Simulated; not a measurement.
# SiO2 (P3_121): Cr_Si, q = 0, part 2 of 2

How does the lattice of SiO2 (P3_121) respond to Cr_Si at charge 0, and which states lie at the filling edge? The model is a cell of 72 host atoms with 1 Si taken out and 1 Cr put in.

Plane-wave PAW DFT, r2SCAN; relaxation and single points of a defect supercell.

So far: Starting point; Geometry, r2SCAN; Relaxing the atoms.

## Step 4: Single point

Level of this step: plane-wave PAW DFT, r2SCAN; single point of a neutral defect supercell on the structure relaxed with r2SCAN; PAW set soft_1.

Defect states can disperse in a cell of this size, so the energy is taken again at a 2×2×2 shifted mesh, on the relaxed structure. This run also reports how far each state near the gap is spread.

The sampling is now a 2×2×2 shifted mesh.

File q0.point/input.yaml:

```yaml
crystal:
  checkpoint: "../q0.relax_smeared.run"
  host: checkpoint
basis:
  ecutwfc: 500
  xc_grid: 2
hamiltonian:
  xc: r2scan
  pseudopotentials: { kind: paw, paw: { folder: soft_1 } }
kpoints:
  mp_grid: { grid: [2, 2, 2], shift: [0.5, 0.5, 0.5] }
scf:
  occupations: { method: fermi_dirac, width: 0.01 }
  max_iter: 80
output:
  forces: true
  eigenvalues: true
  charged_corrections:
    epsilon: [2.49, 2.49, 2.52]
    static_epsilon: [4.64, 4.64, 4.86]
    defect_position: [0.265514, 0.265514, 0.5]
  eigenstates: { localisation: true }
  populations: true
  band_densities: [{ bands: [v1, v1] }, { bands: [c1, c1] }]
  write_density: true
  write_potential: true
  volumetric_format: npy
  elf: true
checkpoint:
  read: "../q0.relax_smeared.run"
  write: "../q0.point.run"
  compress: false
  write_wavefunctions: false
  write_every: 100000
```

The run is started by

```console
dft run input.yaml --threads 4 --pin off --max-ram 15073MiB --backend cpu --events-out ev --progress --plain --runs-dir out
```

Numbers of over 12 decimals in the logs are rounded to 6 here.

What it wrote:

```text
[...]
crystal.checkpoint: the structure is that of <dir>, a `relax` run, at its step 5: its result, under r2scan at a charge of 0 e; 72 atoms read, 0 with a starting moment; crystal.structure_sha256 for this input is
[...]
Crystal: 72 atoms, lattice volume = 908.797 Å³
Basis set: ecut = 500 eV, 23025 PW (Γ), exchange–correlation on 144×144×160 points (8 copies of the dense FFT grid, shifted against one another)
Bands: 269, of which v1, the nominal top of the filled ones, is band 197 counted from 1 (196 counted from 0)
Symmetry: 1 space group operations
[...]
k-points: 4 of 8 (time reversal used)
[...]
Stability of the state it starts from, as read at its close in the unpolarized treatment: not read negative (Ritz values of 1 − χ₀K, real part plus size of imaginary part, from 1.4 to 1.7, by its mixing steps under no symmetry)
[...]
SCF iter  17: F=-45460.592729 eV  HF=-45460.592729 eV  |F-HF|=5.22e-8  |Δ(HF+E_count)|=   2.04e-8  Δρ=3.99e-6  dr2=6.54e-8  dr2_τ=3.02e-9  ethr=2.54e-11  ⟨swp⟩=8.2  Hψ=6818  notcnv=0
SCF 1 converged in 17 iterations: F = -45460.592729 eV  dr2 = 6.54e-8
[...]
SCF converged after 17 iterations
Free energy (F): -45460.592729 eV
[...]
Internal energy: -45460.565496 eV  (E = F + TS)
E sigma→0 (E₀):  -45460.579113 eV
Entropy (-TS):   -0.027233 eV (-0.378 meV/atom)
Fermi energy:    5.461075 eV
[...]
--- Forces (eV/Å), atoms counted from 1 ---
  atom   1  Si    -0.00101992    -0.00070777     0.00437963
  atom   2  Si    -0.01452533    -0.01081166    -0.01246713
  [... 1 atom left out ...]
  atom   4  O      0.01580604    -0.00162654     0.01647094
  [... 4 atoms left out ...]
  atom   9  O      0.00624288     0.00408352     0.00328425
  atom  10  Cr    -0.01774995    -0.01488275    -0.00649201
  [... 1 atom left out ...]
  atom  12  Si     0.00051170    -0.01577035     0.01630374
  [... 1 atom left out ...]
  atom  14  O      0.00517939    -0.00260230     0.00061340
  [... 1 atom left out ...]
  atom  16  O     -0.00777541     0.01096797    -0.01462496
  [... 13 atoms left out ...]
  atom  30  Si     0.00279975     0.00219312     0.01114537
  [... 1 atom left out ...]
  atom  32  O      0.00440897    -0.00058199    -0.00394478
  [... 5 atoms left out ...]
  atom  38  Si    -0.00441556     0.00673111    -0.01670558
  [... 34 atoms left out ...]
  max |Σ_I F_I| component: 1.09e-3 eV/Å
--- Band table (eV) ---
[...]
[... further k-points left out ...]
--- Löwdin populations: 72 sites ---
  site symbol       q [e]
     0     Si      2.1983
     1     Si      2.2228
  [... 1 atom left out ...]
     3      O      6.6893
  [... 4 atoms left out ...]
     8      O      6.6843
     9     Cr     12.5971
  [... 1 atom left out ...]
    11     Si      2.2229
  [... 1 atom left out ...]
    13      O      6.6846
  [... 1 atom left out ...]
    15      O      6.6893
  [... 13 atoms left out ...]
    29     Si      2.2232
  [... 1 atom left out ...]
    31      O      6.7910
  [... 5 atoms left out ...]
    37     Si      2.2230
  [... 34 atoms left out ...]
  spilling = 0.013126 (of n_electrons = 394.000000)
--- Band densities, each state counted as filled ---
  window                                       electrons  max residual (eV)  cut levels
  bands: [v1, v1]                               2.000000             3.7e-9           0
  bands: [c1, c1]                               2.000000             4.4e-9           0
```

Wall time 2.4 min (4 threads of Arm Neoverse V2, shared host); peak memory 5.6 GiB.

Under r2SCAN at a 2×2×2 shifted mesh the largest force component on this structure is 0.02 eV/Å.

States next to the filling edge at the first k-point, on the run's own zero (eigenstates.tsv). The participation number counts the atoms that a state is spread over, of 72; bands count from 0.

| spin | band | energy (eV) | occupation | participation | largest share on | share |
| --- | --- | --- | --- | --- | --- | --- |
| both | 192 | 1.993 | 2.00 | 30.9 | O5 | 0.07 |
| both | 193 | 2.011 | 2.00 | 34.0 | O41 | 0.06 |
| both | 194 | 2.035 | 2.00 | 46.5 | O63 | 0.03 |
| both | 195 | 2.045 | 2.00 | 41.6 | O16 | 0.04 |
| both | 196 | 5.457 | 1.18 | 1.8 | Cr10 | 0.73 |
| both | 197 | 5.465 | 0.81 | 1.9 | Cr10 | 0.71 |
| both | 198 | 6.829 | 0.00 | 2.0 | Cr10 | 0.70 |
| both | 199 | 7.039 | 0.00 | 2.0 | Cr10 | 0.70 |
| both | 200 | 7.140 | 0.00 | 2.1 | Cr10 | 0.68 |
| both | 201 | 9.564 | 0.00 | 67.3 | O61 | 0.02 |
| both | 202 | 10.278 | 0.00 | 54.4 | O32 | 0.03 |

Löwdin populations of the atoms near the centre, and their excess over far atoms of the same element, which can also hold differences between inequivalent host sites (the log counts sites from 0):

| atom | distance from the centre (Å) | electrons | excess |
| --- | --- | --- | --- |
| Cr10 | 0.05 | 12.597 | - |
| O16 | 1.72 | 6.689 | -0.102 |
| O4 | 1.72 | 6.689 | -0.102 |
| O14 | 1.78 | 6.685 | -0.107 |
| O9 | 1.78 | 6.684 | -0.107 |
| Si12 | 3.10 | 2.223 | 0.024 |
| Si2 | 3.10 | 2.223 | 0.024 |
| Si30 | 3.15 | 2.223 | 0.024 |

Electrostatic potential energy in the ac plane at fractional y = 0.266, through the centre, with atoms of Si and O and Cr within 0.45 Å of it. With pseudopotentials it is smooth inside the atoms' cores, unlike the true potential.

Ten even steps from '0' (-32 eV) to '9' (10 eV), each cell a mean:
```
9999840212201699998402112015
7787444336200377874443362003
1255126888743212552268887432
2116679999984020266799999840
1027999999985010379999999850
3468999999987534689999999875
8889999999999877899999999998
9999999999999999999999999999
9999999999999999999999999999
9999987778999999999887789999
9999862113799999998631147999
9999730211677899998404305779
9999840101510289998502113014
7888764336610167886543363002
2256337888864312463268888432
1026568999985111156689999840
1027899999986100168999999840
3468999999998634689999999875
7889999999999887899999999998
9999999999999999999999999999
9999999999999999999999999999
9999987778999999999877789999
9999862114799999998621147999
9999731421678999998304216789
```
Columns run along a (9.8 Å; values clipped at the 3rd and 97th percentile), rows up along c (10.8 Å). Atoms in or near the plane, at fractional coordinates: Si at (0.27, 0.00), Si at (0.00, 0.33), O at (0.45, 0.44), Cr at (0.27, 0.50), Si at (0.00, 0.83), O at (0.43, 0.94), Si at (0.77, 0.00), Si at (0.51, 0.33), O at (0.93, 0.44), Si at (0.77, 0.50), Si at (0.50, 0.83), O at (0.93, 0.94).

ELF in the ac plane at fractional y = 0.266, through the centre, with atoms of Si and O and Cr within 0.45 Å of it. It is the smooth field of the valence electrons, not physical close to the nuclei.

Values, 13 rows by 16 columns, each cell a mean:
```
0.37 0.32 0.66 0.63 0.26 0.69 0.70 0.77 0.36 0.31 0.64 0.62 0.26 0.70 0.69 0.77
0.26 0.60 0.78 0.78 0.30 0.39 0.70 0.68 0.25 0.60 0.79 0.78 0.29 0.39 0.70 0.69
0.35 0.31 0.37 0.38 0.09 0.04 0.14 0.22 0.38 0.32 0.37 0.39 0.10 0.04 0.14 0.21
0.69 0.52 0.08 0.03 0.08 0.03 0.06 0.45 0.74 0.56 0.11 0.02 0.03 0.02 0.05 0.39
0.37 0.20 0.03 0.14 0.31 0.20 0.03 0.20 0.42 0.24 0.03 0.08 0.24 0.18 0.03 0.16
0.05 0.01 0.03 0.19 0.37 0.16 0.13 0.21 0.07 0.02 0.07 0.15 0.24 0.21 0.17 0.18
0.37 0.07 0.14 0.42 0.79 0.40 0.64 0.77 0.46 0.07 0.27 0.29 0.22 0.51 0.74 0.77
0.41 0.43 0.69 0.53 0.31 0.31 0.73 0.76 0.51 0.39 0.73 0.79 0.36 0.56 0.71 0.77
0.18 0.45 0.72 0.73 0.27 0.08 0.33 0.37 0.20 0.36 0.69 0.72 0.29 0.12 0.40 0.36
0.62 0.39 0.15 0.14 0.04 0.01 0.05 0.31 0.63 0.48 0.14 0.12 0.03 0.01 0.07 0.35
0.64 0.43 0.06 0.05 0.15 0.09 0.03 0.33 0.66 0.50 0.09 0.04 0.11 0.06 0.04 0.38
0.13 0.06 0.04 0.14 0.34 0.27 0.04 0.05 0.14 0.07 0.04 0.13 0.29 0.21 0.04 0.05
0.14 0.03 0.13 0.14 0.21 0.28 0.50 0.50 0.14 0.03 0.12 0.14 0.20 0.28 0.51 0.51
```
Columns run along a (9.8 Å), rows up along c (10.8 Å). Atoms in or near the plane, at fractional coordinates: Si at (0.27, 0.00), Si at (0.00, 0.33), O at (0.45, 0.44), Cr at (0.27, 0.50), Si at (0.00, 0.83), O at (0.43, 0.94), Si at (0.77, 0.00), Si at (0.51, 0.33), O at (0.93, 0.44), Si at (0.77, 0.50), Si at (0.50, 0.83), O at (0.93, 0.94).

Valence density in the ac plane at fractional y = 0.266, through the centre, with atoms of Si and O and Cr within 0.45 Å of it. It is the smooth field of the valence electrons, not physical close to the nuclei.

Ten steps, logarithmic in the rise over the least value, from '_' (0 e/Å³) to '@' (16 e/Å³), each cell a mean:
```
::....::----::..::--++****==::......::--::..::--++****==
--::::==++++==::::--++####++--..::--++++==::::--**####++
::::--++****==::..::==++++==::::--==**++==::..::==++++==
....--======--..____..::::::....--======::..____..::--::
::::::::::....________....::::::::::::....________......
----::..________________..::----::..________________..::
----::..________________..::----::..________________..::
::::..____________________..::::..____________________..
____________......______________________......__________
__________..::::::..__________________....::::..________
__________::++##**==......____________..::::::........__
..______..==%%@@@@**----==--..______..........::--==--::
::..__..::==##@@%%**==**##**--......::--::....--++**##++
--..::--======++++--==**##**==::::--======::::--++####**
::::--==++++==::....::==++==--::::==++++==::..::--++++==
....--======--..____..::::::....::--====--..____..::::::
::::::::::::..__________....::::::::::::..________......
----::..________________..::----::..________________..::
----::..________________..::----::..________________..::
::::..____________________..::::....__________________..
____________........____________________......__________
__________....::::..__________________....::::..________
__________..::::::......______________..::::::........__
..______..........::------::..______..........::------::
```
Columns run along a (9.8 Å), rows up along c (10.8 Å). Atoms in or near the plane, at fractional coordinates: Si at (0.27, 0.00), Si at (0.00, 0.33), O at (0.45, 0.44), Cr at (0.27, 0.50), Si at (0.00, 0.83), O at (0.43, 0.94), Si at (0.77, 0.00), Si at (0.51, 0.33), O at (0.93, 0.44), Si at (0.77, 0.50), Si at (0.50, 0.83), O at (0.93, 0.94).

## Step 5: Outcome

| Property | Result |
| --- | --- |
| charge | 0 |
| total moment | none, the run has no spin polarisation |
| energy over the lowest state of this charge, uncorrected | 1.62 eV |
| energy gained in the first finished relaxation of this state as set up | 3.90 eV, from the randomly displaced start |
| largest displacement from the ideal sites | 0.21 Å |
| neighbours of Cr10 | O 1.75, O 1.75, O 1.75, O 1.75, Si 3.12, Si 3.13, Si 3.13, Si 3.13 Å |
| move of Cr10 off its site | 0.06 Å |
| states at the filling edge | filled in part |

In words: At charge 0 the cell relaxes by 3.90 eV from its start (a figure that depends in part on that start) in its first finished relaxation; after the last one (r2SCAN) atoms stand up to 0.21 Å from the ideal sites. Another run of this charge, with another spin or start, lies 1.62 eV lower under r2SCAN at a 2×2×2 shifted mesh, so this is not the ground state. The energy fell by 3.897 eV from the randomly displaced start; against the sites as typed, O14 ends farthest off, by 0.21 Å, once the mean shift is taken out. Under r2SCAN at a 2×2×2 shifted mesh, some levels at the filling edge are filled in part, under a smearing of 0.01 eV. Fixed occupations did not converge here, and a width of 0.01 eV did. Keep in mind: r2SCAN makes the gap too small and tends to spread out bound carriers.

[Logs are printed without paths, hosts, clocks, repeated set-up lines and the standing remarks that a program may print on its own settings, such as how far it seeks lower states.]

[Hosts, paths, dates, database ids (printed as entryN), source tags and the programs' standing remarks are cut or masked in the printed files.]

[A defect's name tells the site on which it was built; relaxed atoms can leave that site.]

[For some hosts the program warned that the k-mesh of the response run may be too coarse for force constants and the static dielectric constant; such warnings are not shown here.]
